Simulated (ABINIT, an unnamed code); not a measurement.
**How the form of the self-energy moves the gap of TlBr (Pm-3m)**

How much does the gap of TlBr (Pm-3m) depend on the approximation to the self-energy?

Main program and level: ABINIT 10.8.3; PBE and many-body steps on it, plane waves.

Most raw output is cut from this account.

**1. Set-up**

Symmetry: Pm-3m, No. 221, cubic system. The conventional cell has a = 3.980 Å, b = 3.980 Å, c = 3.980 Å, α = 90.00°, β = 90.00°, γ = 90.00°. Tl has 8 Br at 3.45 Å nearest. Nearest to Br lie 8 Tl at 3.45 Å. Farther neighbours and most contacts between anions are not listed.

Structure file:

```cif
data_structure
_symmetry_space_group_name_H-M 'Pm-3m'
_symmetry_Int_Tables_number 221
_cell_length_a 3.9800
_cell_length_b 3.9800
_cell_length_c 3.9800
_cell_angle_alpha 90.000
_cell_angle_beta 90.000
_cell_angle_gamma 90.000
_cell_volume 63.04
loop_
_atom_site_label
_atom_site_type_symbol
_atom_site_symmetry_multiplicity
_atom_site_Wyckoff_symbol
_atom_site_fract_x
_atom_site_fract_y
_atom_site_fract_z
_atom_site_occupancy
Tl1 Tl 1 a 0.00000 0.00000 0.00000 1
Br1 Br 1 b 0.50000 0.50000 0.50000 1
```

The cell and positions come from the Crystallography Open Database and are kept as given unless a step says otherwise. Spin-orbit coupling is left out unless a step names it.

**2. Empty states on the mesh, 4×4×4 mesh, 846 bands**

This step: ABINIT 10.8.3; DFT, PBE, plane waves, norm-conserving pseudopotentials.

The sums over transitions need many empty states on a uniform mesh; this step solves for them.

run.abi reads:

```
acell 3*1.0 Angstrom
rprim 
  3.980000000000 0.000000000000 0.000000000000
  0.000000000000 3.980000000000 0.000000000000
  0.000000000000 0.000000000000 3.980000000000
ntypat 2
znucl 81 35
natom 2
typat 1 2
xred 
  0.000000000000 0.000000000000 0.000000000000
  0.500000000000 0.500000000000 0.500000000000
pp_dirpath "pseudos"
pseudos "Tl.upf, Br.upf"
ecut 34
ngkpt 4 4 4
nshiftk 1
shiftk 0 0 0
kptopt 1
chksymbreak 0
irdden 1
istwfk *1
nband 846
prtvol 0
optdriver 6
gwr_task "HDIAGO"
paral_kgb 0
occopt 1
indata_prefix "in"
outdata_prefix "out"
tmpdata_prefix "tmp"
```

Launch:

```sh
$ OMP_NUM_THREADS=1 mpirun -n 8 abinit run.abi > log
```

Elapsed: 44 s, on 8 MPI ranks of AMD EPYC 9R45, shared host; peak memory 7.8 GiB.

This step gave:

| Item | Value |
| --- | --- |
| gap | 1.862 eV |
| k of the valence top | 0.5, 0, 0 |
| k of the conduction bottom | 0.5, 0, 0 |
| least direct gap | 1.862 eV |
| k points computed | 10 |
| lowest point of the top converged band, above the valence top | 306.1972 eV |

On this mesh the gap is 1.862 eV.

The density comes from a self-consistent run that is not shown.

**3. Screening, 4×4×4 mesh, 353 bands, screening to 247.6 eV**

The RPA dielectric matrix is built and inverted for each q.

This step: RPA screening on PBE, plane waves, norm-conserving pseudopotentials.

Edit run.abi of step 2 so:

```diff
@@ -20,10 +20,11 @@
 chksymbreak 0
-irdden 1
 istwfk *1
-nband 846
-prtvol 0
-optdriver 6
-gwr_task "HDIAGO"
-paral_kgb 0
 occopt 1
+irdwfk 1
+optdriver 3
+nband 353
+ecuteps 9.1
+inclvkb 2
+awtr 1
+symchi 1
 indata_prefix "in"
```

Run time: 1.7 min. Hardware: 8 MPI ranks; peak memory 3.4 GiB.

This step gave:

* ε∞ with local fields, on this mesh, along the program's q direction: 6.527
* the same without local fields: 7.553
* plasma frequency: 28.83 eV
* plane waves in the screening matrix: 587

Local fields lower ε∞ by 14 %. On a Γ-centred mesh this coarse the value itself is usually too large, while a short band sum pulls it down.

**4. G0W0, Godby-Needs plasmon pole**

The self-energy is evaluated for the states that the input lists, and the levels follow from it, in one-shot runs by the linearised quasiparticle equation.

This step: G0W0 on PBE, plane waves, norm-conserving pseudopotentials.

Edit run.abi of step 3 so:

```diff
@@ -23,8 +23,17 @@
 irdwfk 1
-optdriver 3
+optdriver 4
 nband 353
+gwcalctyp 0
+ecutsigx 34
+symsigma 1
+nkptgw 2
+kptgw 
+  0.5000000000 0.0000000000 0.0000000000
+  0.0000000000 0.0000000000 0.0000000000
+bdgw 
+  17 22
+  17 21
 ecuteps 9.1
-inclvkb 2
-awtr 1
-symchi 1
+irdscr 1
+ppmodel 1
 indata_prefix "in"
```

The job ended after 73 s (8 MPI ranks; peak memory 4.2 GiB).

Numbers from this step:

```yaml
g0w0_gap_on_the_points_computed: 3.545 eV
starting_gap_on_the_mesh: 1.862 eV
k_of_the_valence_top: 0.5, 0, 0
k_of_the_conduction_bottom: 0.5, 0, 0
z_at_the_valence_top: 0.806
z_at_the_conduction_bottom: 0.832
least_direct_g0w0_gap_on_the_computed_points: 3.545 eV
```

The gap on the mesh goes from 1.86 eV to 3.54 eV, a correction of +1.68 eV.

**5. G0W0, Hybertsen-Louie plasmon pole**

Edit run.abi of step 4 so:

```diff
@@ -37,3 +37,3 @@
 irdscr 1
-ppmodel 1
+ppmodel 2
 indata_prefix "in"
```

The job ended after 74 s (8 MPI ranks; peak memory 3.9 GiB).

This step gave:

- G0W0 gap on the points computed: 3.670 eV
- starting gap on the mesh: 1.862 eV
- k of the valence top: 0.5, 0, 0
- k of the conduction bottom: 0.5, 0, 0
- Z at the valence top: 0.863
- Z at the conduction bottom: 0.879
- least direct G0W0 gap on the computed points: 3.670 eV

Against G0W0 in ABINIT (4×4×4 mesh, 353 bands, screening to 247.6 eV, Godby-Needs plasmon pole), the gap moves by +0.125 eV.

**6. G0W0, Engel-Farid plasmon pole**

Edit run.abi of step 5 so:

```diff
@@ -37,3 +37,3 @@
 irdscr 1
-ppmodel 2
+ppmodel 4
 indata_prefix "in"
```

Wall time 24 s (8 MPI ranks); peak memory 3.5 GiB; 3.2 min of CPU time.

This step gave:

```
G0W0 gap on the points computed              : 3.566 eV
starting gap on the mesh                     : 1.862 eV
k of the valence top                         : 0.5, 0, 0
k of the conduction bottom                   : 0.5, 0, 0
least direct G0W0 gap on the computed points : 3.566 eV
```

Against G0W0 in ABINIT (4×4×4 mesh, 353 bands, screening to 247.6 eV, Godby-Needs plasmon pole), the gap moves by +0.021 eV.

**7. One-shot Hartree-Fock**

This step: one-shot Hartree-Fock on PBE, plane waves, norm-conserving pseudopotentials.

Edit run.abi of step 6 so:

```diff
@@ -24,4 +24,4 @@
 optdriver 4
-nband 353
-gwcalctyp 0
+nband 23
+gwcalctyp 5
 ecutsigx 34
@@ -35,5 +35,4 @@
   17 21
-ecuteps 9.1
-irdscr 1
-ppmodel 4
+ixc_sigma 40
+fftgw 31
 indata_prefix "in"
```

The job ended after 2.6 s (8 MPI ranks; peak memory 0.17 GiB; 19 s of CPU time).

Numbers from this step:

```
quasiparticle gap on the points computed              : 8.583 eV
starting gap on the mesh                              : 1.862 eV
k of the valence top                                  : 0.5, 0, 0
k of the conduction bottom                            : 0.5, 0, 0
least direct quasiparticle gap on the computed points : 8.583 eV
```

Against G0W0 in ABINIT (4×4×4 mesh, 353 bands, screening to 247.6 eV, Godby-Needs plasmon pole), the gap moves by +5.038 eV.

**8. Side by side**

Times are wall times on 8 MPI ranks of AMD EPYC 9R45, shared host, good to a factor of about two. A run's time includes the screening step that it read.

```csv
run,mesh,bands,screening cutoff (eV),DFT gap (eV),gap on the mesh (eV),direct (eV),ε∞ used,time
"G0W0, Godby-Needs plasmon pole",4×4×4,353,247.6,1.862,3.545,3.545,6.53,2.9 min
"G0W0, Hybertsen-Louie plasmon pole",4×4×4,353,247.6,1.862,3.670,3.670,6.53,2.9 min
"G0W0, Engel-Farid plasmon pole",4×4×4,353,247.6,1.862,3.566,3.566,6.53,2.1 min
one-shot Hartree-Fock,4×4×4,-,-,1.862,8.583,8.583,-,2.6 s
```

**9. Summary of results**

| Item | Value |
| --- | --- |
| G0W0, Godby-Needs plasmon pole | 3.545 eV |
| G0W0, Hybertsen-Louie plasmon pole | 3.670 eV |
| G0W0, Engel-Farid plasmon pole | 3.566 eV |
| one-shot Hartree-Fock | 8.583 eV |
| known limits | not at the basis limit; no spin-orbit coupling; coarse k mesh |

**Reading.** G0W0, Hybertsen-Louie plasmon pole: +0.125 eV against G0W0, Godby-Needs plasmon pole. G0W0, Engel-Farid plasmon pole: +0.021 eV against G0W0, Godby-Needs plasmon pole. One-shot Hartree-Fock: +5.038 eV against G0W0, Godby-Needs plasmon pole. Bare exchange alone opens the gap to 8.58 eV; against G0W0, correlation takes back 5.04 eV. Bands and cutoff are finite, so the gap is not at the basis limit. The miss can reach some tenths of an eV and take either sign; the mesh is an error of its own. In the G0W0 runs levels were corrected at 2 k points alone, so a gap called «on the mesh» is the least over those, and an edge elsewhere would be missed. The 4×4×4 mesh is coarse for this cell, which bears on the long-range parts of exchange and screening. Where an edge is built on 6p states of lead, bismuth or thallium, scalar-relativistic gaps usually stand too wide, by a few tenths to over one eV. The many-body steps are scalar-relativistic: spin-orbit coupling is not in them.

[Paths, hosts, dates, memory and timing lines, banners, echoed tables and standing remarks are left out of the program output.]

[Logs are printed without paths, hosts, clocks, repeated set-up lines and the standing remarks that a program may print on its own settings, such as how far it seeks lower states.]

[Runs of the session that timed out or met a known fault of the program may be left out.]

[Hosts, paths, dates, database ids (printed as entryN), source tags and the programs' standing remarks are cut or masked in the printed files.]

[G0W0 gaps are taken among the corrected bands and points alone; a level outside them can change the order at an edge.]

[Where the unnamed code stands beside ABINIT at settings called matched, ABINIT's density can come from a denser mesh and the files from another edition; pairs whose starting gaps differed by over 0.03 eV were left out, so agreement reads better than it is.]
